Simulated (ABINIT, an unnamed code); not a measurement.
# Quasiparticle gap of HgS (P3_221) in ABINIT

Wanted: ground state, empty states, screening and self-energy for HgS (P3_221).

Program: ABINIT 10.8.3. Level of theory: PBE and many-body steps on it, plane waves. Results are calculated unless marked as measured.

This is a report of a sequence of runs, with most program output left out.

**1. The starting structure**

It takes space group P3_221 (No. 154, trigonal). Conventional cell: a = 4.431 Å, b = 4.431 Å, c = 9.746 Å, α = 90.00°, β = 90.00°, γ = 120.00°. Hg has 2 S at 2.39 Å nearest. Nearest to S lie 2 Hg at 2.39 Å. Farther neighbours and most contacts between anions are not listed.

The cell and positions are those that the Materials Project relaxed with its own functionals (PBE, PBE+U or r2SCAN), kept fixed. Spin-orbit coupling is left out unless a step names it.

**2. Ground state**

This step: ABINIT 10.8.3; DFT, PBE, plane waves, norm-conserving pseudopotentials.

The ground-state density comes first.

The input, run.abi:

```
acell 3*1.0 Angstrom
rprim 
  4.430708136521 0.000000000020 0.000000000000
  -2.215354068278 3.837105802972 0.000000000000
  0.000000000000 0.000000000000 9.745591000000
ntypat 2
znucl 80 16
natom 6
typat 1 1 1 2 2 2
xred 
  0.241550000000 -0.000000000000 0.666666666667
  0.758450000000 0.758450000000 -0.000000000000
  0.000000000000 0.241550000000 0.333333333333
  0.543488000000 -0.000000000000 0.166666666667
  0.456512000000 0.456512000000 0.500000000000
  0.000000000000 0.543488000000 0.833333333333
pp_dirpath "pseudos"
pseudos "Hg.upf, S.upf"
ecut 29
ngkpt 6 6 2
nshiftk 1
shiftk 0 0 0
kptopt 1
chksymbreak 0
nband 46
occopt 1
tolvrs 1e-10
nstep 60
prtwf 0
optforces 0
optstress 0
indata_prefix "in"
outdata_prefix "out"
tmpdata_prefix "tmp"
```

Run with:

```
$ OMP_NUM_THREADS=1 mpirun -n 16 abinit run.abi > log
```

Run time: 32 s. Hardware: 16 MPI ranks of AMD EPYC 7R43, shared host; peak memory 1.8 GiB; 8.4 min of CPU time.

This step gave:

```yaml
total_energy: -14503.7415 eV
gap: 1.689 eV
k_of_the_valence_top: 0, 0, 0.5
k_of_the_conduction_bottom: 0, 0, 0
least_direct_gap: 1.701 eV
```

The gap is indirect, with the least direct gap 0.011 eV higher.

**3. Bands along the symmetry lines**

Levels along a band path, at the cheap level, show where the edges lie and whether the meshes to come will hold them.

The input, run.abi:

```
acell 3*1.0 Angstrom
rprim 
  4.430708136521 0.000000000020 0.000000000000
  -2.215354068278 3.837105802972 0.000000000000
  0.000000000000 0.000000000000 9.745591000000
ntypat 2
znucl 80 16
natom 6
typat 1 1 1 2 2 2
xred 
  0.241550000000 -0.000000000000 0.666666666667
  0.758450000000 0.758450000000 -0.000000000000
  0.000000000000 0.241550000000 0.333333333333
  0.543488000000 -0.000000000000 0.166666666667
  0.456512000000 0.456512000000 0.500000000000
  0.000000000000 0.543488000000 0.833333333333
pp_dirpath "pseudos"
pseudos "Hg.upf, S.upf"
ecut 29
iscf -2
irdden 1
kptopt 0
nkpt 75
kpt 
  0.00000000 0.00000000 0.00000000
  0.06250000 0.00000000 0.00000000
  0.12500000 0.00000000 0.00000000
  0.18750000 0.00000000 0.00000000
  0.25000000 0.00000000 0.00000000
  0.31250000 0.00000000 0.00000000
  0.37500000 0.00000000 0.00000000
  0.43750000 0.00000000 0.00000000
  0.50000000 0.00000000 0.00000000
  0.47916667 0.04166667 0.00000000
  0.45833333 0.08333333 0.00000000
  0.43750000 0.12500000 0.00000000
  0.41666666 0.16666666 0.00000000
  0.39583333 0.20833333 0.00000000
  0.37500000 0.25000000 0.00000000
  0.35416666 0.29166666 0.00000000
  0.33333333 0.33333333 0.00000000
  0.29166666 0.29166666 0.00000000
  0.25000000 0.25000000 0.00000000
  0.20833333 0.20833333 0.00000000
  0.16666666 0.16666666 0.00000000
  0.12500000 0.12500000 0.00000000
  0.08333333 0.08333333 0.00000000
  0.04166667 0.04166667 0.00000000
  0.00000000 0.00000000 0.00000000
  0.00000000 0.00000000 0.06250000
  0.00000000 0.00000000 0.12500000
  0.00000000 0.00000000 0.18750000
  0.00000000 0.00000000 0.25000000
  0.00000000 0.00000000 0.31250000
  0.00000000 0.00000000 0.37500000
  0.00000000 0.00000000 0.43750000
  0.00000000 0.00000000 0.50000000
  0.06250000 0.00000000 0.50000000
  0.12500000 0.00000000 0.50000000
  0.18750000 0.00000000 0.50000000
  0.25000000 0.00000000 0.50000000
  0.31250000 0.00000000 0.50000000
  0.37500000 0.00000000 0.50000000
  0.43750000 0.00000000 0.50000000
  0.50000000 0.00000000 0.50000000
  0.47916667 0.04166667 0.50000000
  0.45833333 0.08333333 0.50000000
  0.43750000 0.12500000 0.50000000
  0.41666666 0.16666666 0.50000000
  0.39583333 0.20833333 0.50000000
  0.37500000 0.25000000 0.50000000
  0.35416666 0.29166666 0.50000000
  0.33333333 0.33333333 0.50000000
  0.29166666 0.29166666 0.50000000
  0.25000000 0.25000000 0.50000000
  0.20833333 0.20833333 0.50000000
  0.16666666 0.16666666 0.50000000
  0.12500000 0.12500000 0.50000000
  0.08333333 0.08333333 0.50000000
  0.04166667 0.04166667 0.50000000
  0.00000000 0.00000000 0.50000000
  0.50000000 0.00000000 0.50000000
  0.50000000 0.00000000 0.43750000
  0.50000000 0.00000000 0.37500000
  0.50000000 0.00000000 0.31250000
  0.50000000 0.00000000 0.25000000
  0.50000000 0.00000000 0.18750000
  0.50000000 0.00000000 0.12500000
  0.50000000 0.00000000 0.06250000
  0.50000000 -0.00000000 0.00000000
  0.33333333 0.33333333 0.50000000
  0.33333333 0.33333333 0.43750000
  0.33333333 0.33333333 0.37500000
  0.33333333 0.33333333 0.31250000
  0.33333333 0.33333333 0.25000000
  0.33333333 0.33333333 0.18750000
  0.33333333 0.33333333 0.12500000
  0.33333333 0.33333333 0.06250000
  0.33333333 0.33333333 0.00000000
istwfk *1
nband 46
nbdbuf 2
tolwfr 1e-08
nstep 40
prtwf 0
prtvol 0
indata_prefix "in"
outdata_prefix "out"
tmpdata_prefix "tmp"
```

The job ended after 62 s (16 MPI ranks; peak memory 1.8 GiB; 17 min of CPU time).

Numbers from this step:

* gap: 1.674 eV
* k of the valence top: 0, 0, 0.3125
* k of the conduction bottom: 0, 0, 0
* least direct gap: 1.701 eV

The gap is 1.674 eV, −0.016 eV from the run before at this level.

Electronic bands along the path, in eV, zero at the top of the highest filled band:

| point | band 36 | band 37 | band 38 | band 39 | band 40 | band 41 | band 42 | band 43 |
| --- | --- | --- | --- | --- | --- | --- | --- | --- |
| Γ | -1.23 | -0.12 | -0.03 | -0.03 | 1.67 | 3.43 | 3.43 | 4.66 |
| halfway | -1.29 | -0.77 | -0.39 | -0.16 | 2.44 | 3.25 | 3.78 | 4.02 |
| M | -1.57 | -0.75 | -0.53 | -0.40 | 2.26 | 3.12 | 3.29 | 3.55 |
| halfway | -1.58 | -0.76 | -0.65 | -0.58 | 2.48 | 3.04 | 3.46 | 4.18 |
| K | -2.13 | -0.79 | -0.59 | -0.59 | 2.83 | 2.97 | 2.97 | 5.22 |
| halfway | -1.35 | -0.74 | -0.74 | -0.19 | 2.70 | 3.17 | 3.66 | 4.49 |
| Γ | -1.23 | -0.12 | -0.03 | -0.03 | 1.67 | 3.43 | 3.43 | 4.66 |
| halfway | -1.19 | -0.08 | -0.06 | 0.00 | 1.90 | 3.06 | 3.34 | 4.49 |
| A | -1.16 | -0.08 | -0.02 | -0.02 | 2.45 | 2.45 | 3.22 | 4.52 |
| halfway | -1.26 | -0.62 | -0.43 | -0.20 | 2.62 | 2.90 | 3.72 | 4.12 |
| L | -1.48 | -1.37 | -0.46 | -0.45 | 2.34 | 3.04 | 3.33 | 4.00 |
| halfway | -1.69 | -1.35 | -0.78 | -0.44 | 2.67 | 3.04 | 3.74 | 4.05 |
| H | -1.73 | -1.30 | -1.30 | -0.52 | 3.05 | 3.41 | 3.41 | 4.89 |
| halfway | -1.31 | -0.66 | -0.54 | -0.33 | 2.69 | 2.94 | 3.70 | 4.58 |
| A | -1.16 | -0.08 | -0.02 | -0.02 | 2.45 | 2.45 | 3.22 | 4.52 |
| jump to L | -1.48 | -1.37 | -0.46 | -0.45 | 2.34 | 3.04 | 3.33 | 4.00 |
| halfway | -1.54 | -1.03 | -0.51 | -0.41 | 2.47 | 2.74 | 3.48 | 3.76 |
| M | -1.57 | -0.75 | -0.53 | -0.40 | 2.26 | 3.12 | 3.29 | 3.55 |
| jump to H | -1.73 | -1.30 | -1.30 | -0.52 | 3.05 | 3.41 | 3.41 | 4.89 |
| halfway | -1.89 | -1.01 | -1.00 | -0.46 | 2.95 | 3.08 | 3.26 | 5.06 |
| K | -2.13 | -0.79 | -0.59 | -0.59 | 2.83 | 2.97 | 2.97 | 5.22 |

**4. Empty states on the mesh, 3×3×2 mesh, 585 bands**

The sums over transitions need many empty states on a uniform mesh; this step solves for them.

The input, run.abi:

```
acell 3*1.0 Angstrom
rprim 
  4.430708136521 0.000000000020 0.000000000000
  -2.215354068278 3.837105802972 0.000000000000
  0.000000000000 0.000000000000 9.745591000000
ntypat 2
znucl 80 16
natom 6
typat 1 1 1 2 2 2
xred 
  0.241550000000 -0.000000000000 0.666666666667
  0.758450000000 0.758450000000 -0.000000000000
  0.000000000000 0.241550000000 0.333333333333
  0.543488000000 -0.000000000000 0.166666666667
  0.456512000000 0.456512000000 0.500000000000
  0.000000000000 0.543488000000 0.833333333333
pp_dirpath "pseudos"
pseudos "Hg.upf, S.upf"
ecut 29
ngkpt 3 3 2
nshiftk 1
shiftk 0 0 0
kptopt 1
chksymbreak 0
iscf -2
irdden 1
istwfk *1
nband 585
nbdbuf 52
tolwfr 1e-09
nstep 60
prtvol 0
indata_prefix "in"
outdata_prefix "out"
tmpdata_prefix "tmp"
```

Wall time 12 min (16 MPI ranks); peak memory 1.8 GiB; 3.1 h of CPU time.

This step gave:

```yaml
gap: 1.689 eV
k_of_the_valence_top: 0, 0, 0.5
k_of_the_conduction_bottom: 0, 0, 0
least_direct_gap: 1.701 eV
k_points_computed: 6
lowest_point_of_the_top_converged_band_above_the_valence_top: 112.3808 eV
```

On this mesh the gap is 1.689 eV.

**5. Screening, 3×3×2 mesh, 533 bands, screening to 217.7 eV**

The RPA dielectric matrix is built and inverted for each q.

This step: RPA screening on PBE, plane waves, norm-conserving pseudopotentials.

run.abi: that of step 4 with these lines changed.

```diff
@@ -24,10 +24,11 @@
 chksymbreak 0
-iscf -2
-irdden 1
 istwfk *1
-nband 585
-nbdbuf 52
-tolwfr 1e-09
-nstep 60
-prtvol 0
+occopt 1
+irdwfk 1
+optdriver 3
+nband 533
+ecuteps 8
+inclvkb 2
+awtr 1
+symchi 1
 indata_prefix "in"
```

Elapsed: 14 min, on 16 MPI ranks; peak memory 9.6 GiB; 3.7 h of CPU time.

This step gave:

```
ε∞ with local fields, on this mesh, along the program's q direction : 6.310
the same without local fields                                       : 7.790
plasma frequency                                                    : 25.48 eV
plane waves in the screening matrix                                 : 1199
```

Local fields lower ε∞ by 19 %. On a Γ-centred mesh this coarse the value itself is usually too large, while a short band sum pulls it down.

**6. Self-energy, 3×3×2 mesh, 533 bands, screening to 217.7 eV**

The self-energy is evaluated for the states that the input lists, and the levels follow from it, in one-shot runs by the linearised quasiparticle equation.

This step: G0W0 on PBE, plane waves, norm-conserving pseudopotentials.

run.abi: that of step 5 with these lines changed.

```diff
@@ -27,8 +27,17 @@
 irdwfk 1
-optdriver 3
+optdriver 4
 nband 533
+gwcalctyp 0
+ecutsigx 29
+symsigma 1
+nkptgw 2
+kptgw 
+  0.0000000000 0.0000000000 0.5000000000
+  0.0000000000 0.0000000000 0.0000000000
+bdgw 
+  38 41
+  38 42
 ecuteps 8
-inclvkb 2
-awtr 1
-symchi 1
+irdscr 1
+ppmodel 1
 indata_prefix "in"
```

Elapsed: 3 min, on 16 MPI ranks; peak memory 14 GiB.

This step gave:

| Quantity | Value |
| --- | --- |
| G0W0 gap on the points computed | 2.777 eV |
| starting gap on the mesh | 1.689 eV |
| k of the valence top | 0, 0, 0.5 |
| k of the conduction bottom | 0, 0, 0 |
| Z at the valence top | 0.779 |
| Z at the conduction bottom | 0.8 |
| least direct G0W0 gap on the computed points | 2.788 eV |

The gap on the mesh goes from 1.69 eV to 2.78 eV, a correction of +1.09 eV.

Limits: finite bands, cutoff and mesh; no spin-orbit coupling; coarse k mesh. v1 is the top filled band, c1 the lowest empty one. Levels before and after the correction, in eV, zero at the valence-band top of each column:

|  | conduction bottom | valence top |
| --- | --- | --- |
| Kohn-Sham | 1.69 | 0.00 |
| G0W0 | 2.78 | 0.00 |

|  | level | energy (eV) |
| --- | --- | --- |
| Kohn-Sham | (0 0 0.5) v2-v1 | 0.000 |
| Kohn-Sham | (0 0 0.5) c1-c2 | 2.466 |
| Kohn-Sham | Γ v2-v1 | -0.011 |
| Kohn-Sham | Γ c1 | 1.689 |
| Kohn-Sham | Γ c2-c3 | 3.446 |
| G0W0 | (0 0 0.5) v2-v1 | 0.000 |
| G0W0 | (0 0 0.5) c1-c2 | 3.598 |
| G0W0 | Γ v2-v1 | -0.011 |
| G0W0 | Γ c1 | 2.777 |
| G0W0 | Γ c2-c3 | 4.498 |

**7. Where the time went**

Times are wall times on 16 MPI ranks of AMD EPYC 7R43, shared host, good to a factor of about two.

| step | time | share | memory (GiB) |
| --- | --- | --- | --- |
| ground state | 32 s | 2 % | 1.8 |
| bands along the symmetry lines | 62 s | 3 % | 1.8 |
| empty states on the mesh | 12 min | 39 % | 1.8 |
| screening | 14 min | 46 % | 9.6 |
| self-energy | 3 min | 10 % | 14 |

**8. Summary of results**

```
PBE gap              : 1.67 eV, indirect (only 27 meV under the direct gap)
G0W0 gap on the mesh : 2.78 eV
GW settings          : 3×3×2 mesh, 533 bands, screening to 217.7 eV, Godby-Needs plasmon pole
known limits         : not at the basis limit; no spin-orbit coupling; coarse k mesh
```

G0W0 moves the gap on the mesh from 1.69 eV to 2.78 eV (+1.09 eV), with Z of 0.78 and 0.80 at the edges. Local fields lower the RPA ε∞ on this mesh from 7.79 to 6.31; a Γ-centred mesh this coarse tends to raise both, most where the direct gap is narrow, while a short band sum lowers them. Only 2 of the mesh's irreducible points were corrected, so a valley elsewhere could overtake. Bands and cutoff are finite, so the gap is not at the basis limit. The miss can reach some tenths of an eV and take either sign; the mesh is an error of its own. In the G0W0 run levels were corrected at 2 k points alone, so a gap called «on the mesh» is the least over those, and an edge elsewhere would be missed. The 3×3×2 mesh is coarse for this cell, which bears on the long-range parts of exchange and screening. The many-body steps are scalar-relativistic: spin-orbit coupling is not in them.

[Paths, hosts, dates, memory and timing lines, banners, echoed tables and standing remarks are left out of the program output.]

[Logs are printed without paths, hosts, clocks, repeated set-up lines and the standing remarks that a program may print on its own settings, such as how far it seeks lower states.]

[Runs of the session that timed out or met a known fault of the program may be left out.]

[Hosts, paths, dates, database ids (printed as entryN), source tags and the programs' standing remarks are cut or masked in the printed files.]

[G0W0 gaps are taken among the corrected bands and points alone; a level outside them can change the order at an edge.]

[Where the unnamed code stands beside ABINIT at settings called matched, ABINIT's density can come from a denser mesh and the files from another edition; pairs whose starting gaps differed by over 0.03 eV were left out, so agreement reads better than it is.]
